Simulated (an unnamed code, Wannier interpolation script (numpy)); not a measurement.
# Strain and the Hall conductivities of RbAu

Aim: follow the Hall conductivities of RbAu as the cell is strained.

Method: PBE, plane waves, spinors with spin–orbit coupling; Wannier interpolation on the unnamed code's states.

Report form: the programs' logs are mostly left out.

**1. The structure**

Symmetry: Pm-3m, No. 221, cubic system. The conventional cell has a = 4.098 Å, b = 4.098 Å, c = 4.098 Å, α = 90.00°, β = 90.00°, γ = 90.00°. Nearest to Rb lie 8 Au at 3.55 Å. Nearest to Au lie 8 Rb at 3.55 Å. Farther neighbours are not listed.

The cell is taken from the Crystallography Open Database. 

**2. The state with spin–orbit coupling, the unnamed code**

Without spin–orbit coupling the spin Hall conductivity of a non-magnetic crystal vanishes, so the run uses two-component states. It also sets the energy scale for the windows of the Wannier step. A path through the zone is solved too, as a test for the model.

Input file input.yaml:

```yaml
crystal:
  lattice:
    - [4.098, 0.0, 0.0]
    - [0.0, 4.098, 0.0]
    - [0.0, 0.0, 4.098]
  atoms:
    - { symbol: Rb, position: [0.5, 0.5, 0.5] }
    - { symbol: Au, position: [0.0, 0.0, 0.0] }
kpoints:
  mp_grid: { grid: [5, 5, 5] }
  band_path:
    path:
      - [0.0, 0.0, 0.0]
      - [0.0, 0.5, 0.0]
      - [0.5, 0.5, 0.0]
      - [0.0, 0.0, 0.0]
      - [0.5, 0.5, 0.5]
      - [0.0, 0.5, 0.0]
    npoints: 15
scf:
  occupations: { method: fermi_dirac, width: 0.05 }
  n_extra_bands: 16
  max_iter: 120
hamiltonian:
  xc: pbe
magnetization:
  noncollinear: true
  spin_orbit: true
output:
  write_bands: true
  eigenvalues: true
checkpoint:
  write: ck
```

On the command line:

```console
dft run input.yaml --threads 2 --pin off --max-ram 5120MiB --backend cpu --events-out ev --progress --plain --runs-dir out
```

Elapsed: 18 s, on 2 threads of Arm Neoverse V1, shared host; peak memory 0.5 GiB; 36 s of CPU time.

Numbers from this step:

| Item | Value |
| --- | --- |
| Fermi energy | 7.290 eV |
| gap, the smaller of mesh and path | 0.199 eV |

The run, held to time reversal, converged; its Fermi energy lies at 7.29 eV on this program's zero.

**3. The Wannier set**

Hall sums need up to millions of k-points, far too many to solve directly. Wannier functions carry the Hamiltonian from a coarse mesh to any point. States in the frozen window are kept exactly on the mesh, and the wide outer window gives the s and p orbitals states to project on.

Trial orbitals: Rb 5s, Rb 5p, Au 6s, Au 6p and Au 5d (26 spinor functions). The windows are counted from 7.40 eV, midway between the highest filled and the lowest empty state of the run before: outer to 23.5 eV above it, frozen to 3.1 eV.

input.yaml, the sections that differ from step 2:

```yaml
kpoints:
  mp_grid: { grid: [5, 5, 5] }
checkpoint:
  read: ck
output:
  wannier:
    kmesh: [4, 4, 4]
    projections:
      - { species: Rb, l: s, shell: 5 }
      - { species: Rb, l: p, shell: 5 }
      - { species: Au, l: s, shell: 6 }
      - { species: Au, l: p, shell: 6 }
      - { species: Au, l: d, shell: 5 }
    seedname: w
    disentanglement: { window: [3.22, 30.92], frozen_window: [3.22, 10.5] }
# crystal, scf, hamiltonian, magnetization: as in step 2
```

It took 33 s on 2 threads; peak memory 0.68 GiB; 65 s of CPU time.

The run warns that some states missed the solver's threshold; the test on the path below shows whether that reached the model.

The run wrote the overlaps, projections and energies for the next step.

**4. Berry-phase sums**

The spin Berry curvature peaks sharply where spin–orbit coupling splits states near the Fermi energy, so the sum is repeated on finer meshes, and a temperature smooths the occupation step.

A script picks the subspace from the projections, lowers the spread by a short descent, and takes spin and orbital operators from the orthonormalised projections. Pairs of states closer than 0.02 eV are damped in the spin and orbital sums (the key broadening serves the optics alone). Meshes are rounded to multiples of the Wannier mesh, and the results are averaged over the point group, which imposes its zeros and equalities. The tops of the windows are set anew from the energies on the Wannier mesh. The key l_leaves_out drops the listed p shells from the orbital operator. 

Input file berry.in:

```
seed = w
model = projections
fermi_energy = 7.40291
temperature = 100
threads = 2
meshes = 24 24 24  52 52 52  76 76 76
reduce_mesh = true
outer_window = 3.22 30.01
frozen_window = 3.22 10.50
subspace_iterations = 15
spread_steps = 150
start = atomic
l_leaves_out = 2 4  # p shells of the metals
broadening = 0.1
bands_file = bands.tsv
path = 0 0 0  0 0.5 0  0.5 0.5 0  0 0 0  0.5 0.5 0.5  0 0.5 0
check_window = 1.6
```

On the command line:

```console
python berry.py berry.in
```

Wall time 28 s (2 threads); peak memory 0.23 GiB; 52 s of CPU time.

The model misses the run's bands near the Fermi energy by more than 50 meV r.m.s. or 400 meV, so its sums are not taken as properties.

Numbers from this step:

```
least singular value of the projections            : 0.01974
miss along the path near the Fermi energy, r.m.s.  : 0.05722 eV
miss along the path near the Fermi energy, largest : 0.2922 eV
```

**5. SCF on spinors, the unnamed code**

The cell is changed (volume strain -0.030, counted from the unstrained cell), and the chain is run anew.

The cell differs from the one that the last finished run ended in (a 4.098 → 4.057 Å, b 4.098 → 4.057 Å, c 4.098 → 4.057 Å).

input.yaml, the sections that differ from step 3:

```yaml
crystal:
  lattice:
    - [4.05660323, 0.0, 0.0]
    - [0.0, 4.05660323, 0.0]
    - [0.0, 0.0, 4.05660323]
  atoms:
    - { symbol: Rb, position: [0.5, 0.5, 0.5] }
    - { symbol: Au, position: [0.0, 0.0, 0.0] }
kpoints:
  mp_grid: { grid: [5, 5, 5] }
  band_path:
    path:
      - [0.0, 0.0, 0.0]
      - [0.0, 0.5, 0.0]
      - [0.5, 0.5, 0.0]
      - [0.0, 0.0, 0.0]
      - [0.5, 0.5, 0.5]
      - [0.0, 0.5, 0.0]
    npoints: 15
output:
  write_bands: true
  eigenvalues: true
checkpoint:
  write: ck
# scf, hamiltonian, magnetization: as in step 3
```

On the command line:

```console
dft run input.yaml --threads 2 --pin off --max-ram 5120MiB --backend cpu --events-out ev --progress --plain --runs-dir out
```

Wall time 17 s (2 threads); peak memory 0.49 GiB.

This step gave:

```yaml
fermi_energy: 7.624 eV
gap_the_smaller_of_mesh_and_path: 0.114 eV
```

The run, held to time reversal, converged; its Fermi energy lies at 7.62 eV on this program's zero.

**6. Wannier functions**

The Wannier step is made anew for this run.

Trial orbitals: Rb 5s, Rb 5p, Au 6s, Au 6p and Au 5d (26 spinor functions). The windows are counted from 7.75 eV, midway between the highest filled and the lowest empty state of the run before: outer to 24.0 eV above it, frozen to 3.1 eV.

input.yaml, the sections that differ from step 5:

```yaml
kpoints:
  mp_grid: { grid: [5, 5, 5] }
checkpoint:
  read: ck
output:
  wannier:
    kmesh: [4, 4, 4]
    projections:
      - { species: Rb, l: s, shell: 5 }
      - { species: Rb, l: p, shell: 5 }
      - { species: Au, l: s, shell: 6 }
      - { species: Au, l: p, shell: 6 }
      - { species: Au, l: d, shell: 5 }
    seedname: w
    disentanglement:
      window: [3.47, 31.75]
      frozen_window: [3.47, 10.81]
      conv_tol: 1.0e-07
      mix: 1.0
    minimise: true
    conv_tol: 1.0e-05
    max_iter: 1500
    write_tb: true
# crystal, scf, hamiltonian, magnetization: as in step 5
```

It took 35 s on 2 threads; peak memory 0.67 GiB; 67 s of CPU time.

Numbers from this step:

| Item | Value |
| --- | --- |
| gauge-invariant spread | 45.25 Å² |
| total spread | 58.38 Å² |
| line searches of the spread | 67 |
| subspace iterations | 56 |
| mean miss of frozen states between mesh points | 0.01663 eV |

The run warns that some states missed the solver's threshold; the test on the path below shows whether that reached the model.

**7. Berry-phase sums**

The script again builds its own model from the overlaps and sums it.

Input file berry.in:

```
seed = w
model = projections
fermi_energy = 7.75000
temperature = 100
threads = 2
meshes = 24 24 24  52 52 52  76 76 76
reduce_mesh = true
outer_window = 3.47 30.82
frozen_window = 3.47 10.81
subspace_iterations = 15
spread_steps = 150
start = atomic
l_leaves_out = 2 4  # p shells of the metals
broadening = 0.2
bands_file = bands.tsv
path = 0 0 0  0 0.5 0  0.5 0.5 0  0 0 0  0.5 0.5 0.5  0 0.5 0
check_window = 1.56
```

On the command line:

```console
python berry.py berry.in
```

The job ended after 27 s (2 threads; peak memory 0.23 GiB; 50 s of CPU time).

The model misses the run's bands near the Fermi energy by more than 50 meV r.m.s. or 400 meV, so its sums are not taken as properties.

This step gave:

| Property | Result |
| --- | --- |
| least singular value of the projections | 0.01831 |
| miss along the path near the Fermi energy, r.m.s. | 0.06332 eV |
| miss along the path near the Fermi energy, largest | 0.3099 eV |

**8. Self-consistent run, the unnamed code**

The cell is changed (volume strain +0.060, counted from the unstrained cell), and the chain is run anew.

The cell differs from the one that the last finished run ended in (a 4.057 → 4.178 Å, b 4.057 → 4.178 Å, c 4.057 → 4.178 Å).

input.yaml, the sections that differ from step 6:

```yaml
crystal:
  lattice:
    - [4.17837335, 0.0, 0.0]
    - [0.0, 4.17837335, 0.0]
    - [0.0, 0.0, 4.17837335]
  atoms:
    - { symbol: Rb, position: [0.5, 0.5, 0.5] }
    - { symbol: Au, position: [0.0, 0.0, 0.0] }
kpoints:
  mp_grid: { grid: [5, 5, 5] }
  band_path:
    path:
      - [0.0, 0.0, 0.0]
      - [0.0, 0.5, 0.0]
      - [0.5, 0.5, 0.0]
      - [0.0, 0.0, 0.0]
      - [0.5, 0.5, 0.5]
      - [0.0, 0.5, 0.0]
    npoints: 15
output:
  write_bands: true
  eigenvalues: true
checkpoint:
  write: ck
# scf, hamiltonian, magnetization: as in step 6
```

On the command line:

```console
dft run input.yaml --threads 2 --pin off --max-ram 5120MiB --backend cpu --events-out ev --progress --plain --runs-dir out
```

The job ended after 19 s (2 threads; peak memory 0.51 GiB).

Read from the output:

```
Fermi energy                      : 6.681 eV
gap, the smaller of mesh and path : 0.351 eV
```

The run, held to time reversal, converged; its Fermi energy lies at 6.68 eV on this program's zero.

**9. Wannier functions**

Trial orbitals: Rb 5s, Rb 5p, Au 6s, Au 6p and Au 5d (26 spinor functions). The windows are counted from 6.77 eV, midway between the highest filled and the lowest empty state of the run before: outer to 23.0 eV above it, frozen to 3.2 eV.

input.yaml, the sections that differ from step 8:

```yaml
kpoints:
  mp_grid: { grid: [5, 5, 5] }
checkpoint:
  read: ck
output:
  wannier:
    kmesh: [4, 4, 4]
    projections:
      - { species: Rb, l: s, shell: 5 }
      - { species: Rb, l: p, shell: 5 }
      - { species: Au, l: s, shell: 6 }
      - { species: Au, l: p, shell: 6 }
      - { species: Au, l: d, shell: 5 }
    seedname: w
    disentanglement: { window: [2.77, 29.77], frozen_window: [2.77, 9.95] }
# crystal, scf, hamiltonian, magnetization: as in step 8
```

The job ended after 35 s (2 threads; peak memory 0.69 GiB).

The run warns that some states missed the solver's threshold; the test on the path below shows whether that reached the model.

The run wrote the overlaps, projections and energies for the next step.

**10. Sums over the zone**

Input file berry.in:

```
seed = w
model = projections
fermi_energy = 6.77236
temperature = 100
threads = 2
meshes = 24 24 24  52 52 52  76 76 76
reduce_mesh = true
outer_window = 2.77 28.51
frozen_window = 2.77 9.95
subspace_iterations = 15
spread_steps = 150
start = atomic
broadening = 0.1
bands_file = bands.tsv
path = 0 0 0  0 0.5 0  0.5 0.5 0  0 0 0  0.5 0.5 0.5  0 0.5 0
check_window = 1.68
```

On the command line:

```console
python berry.py berry.in
```

The job ended after 27 s (2 threads; peak memory 0.23 GiB; 50 s of CPU time).

The model misses the run's bands near the Fermi energy by more than 50 meV r.m.s. or 400 meV, so its sums are not taken as properties.

Read from the output:

```
least singular value of the projections            : 0.02268
miss along the path near the Fermi energy, r.m.s.  : 0.05059 eV
miss along the path near the Fermi energy, largest : 0.2698 eV
```

**11. Results**

```
comparison : none obtained
```

**Reading.** Fewer than two runs gave values that stand (unstrained: the model missed its limits, volume strain -0.030: the model missed its limits and volume strain +0.060: the model missed its limits), so the series gives no comparison.

[Logs and program files are shortened in this print: banners, set-up blocks, solver, clock and traceback lines can be left out without a mark of their own.]

[Logs are printed without paths, hosts, clocks, repeated set-up lines and the standing remarks that a program may print on its own settings, such as how far it seeks lower states.]

[Hosts, paths, dates, database ids (printed as entryN), source tags and the programs' standing remarks are cut or masked in the printed files.]

[Where a cell is said to come from a database of computed structures, the database is the Materials Project.]

[Lattice constants of own cells that a recipe calls measured were typed without a cited source.]
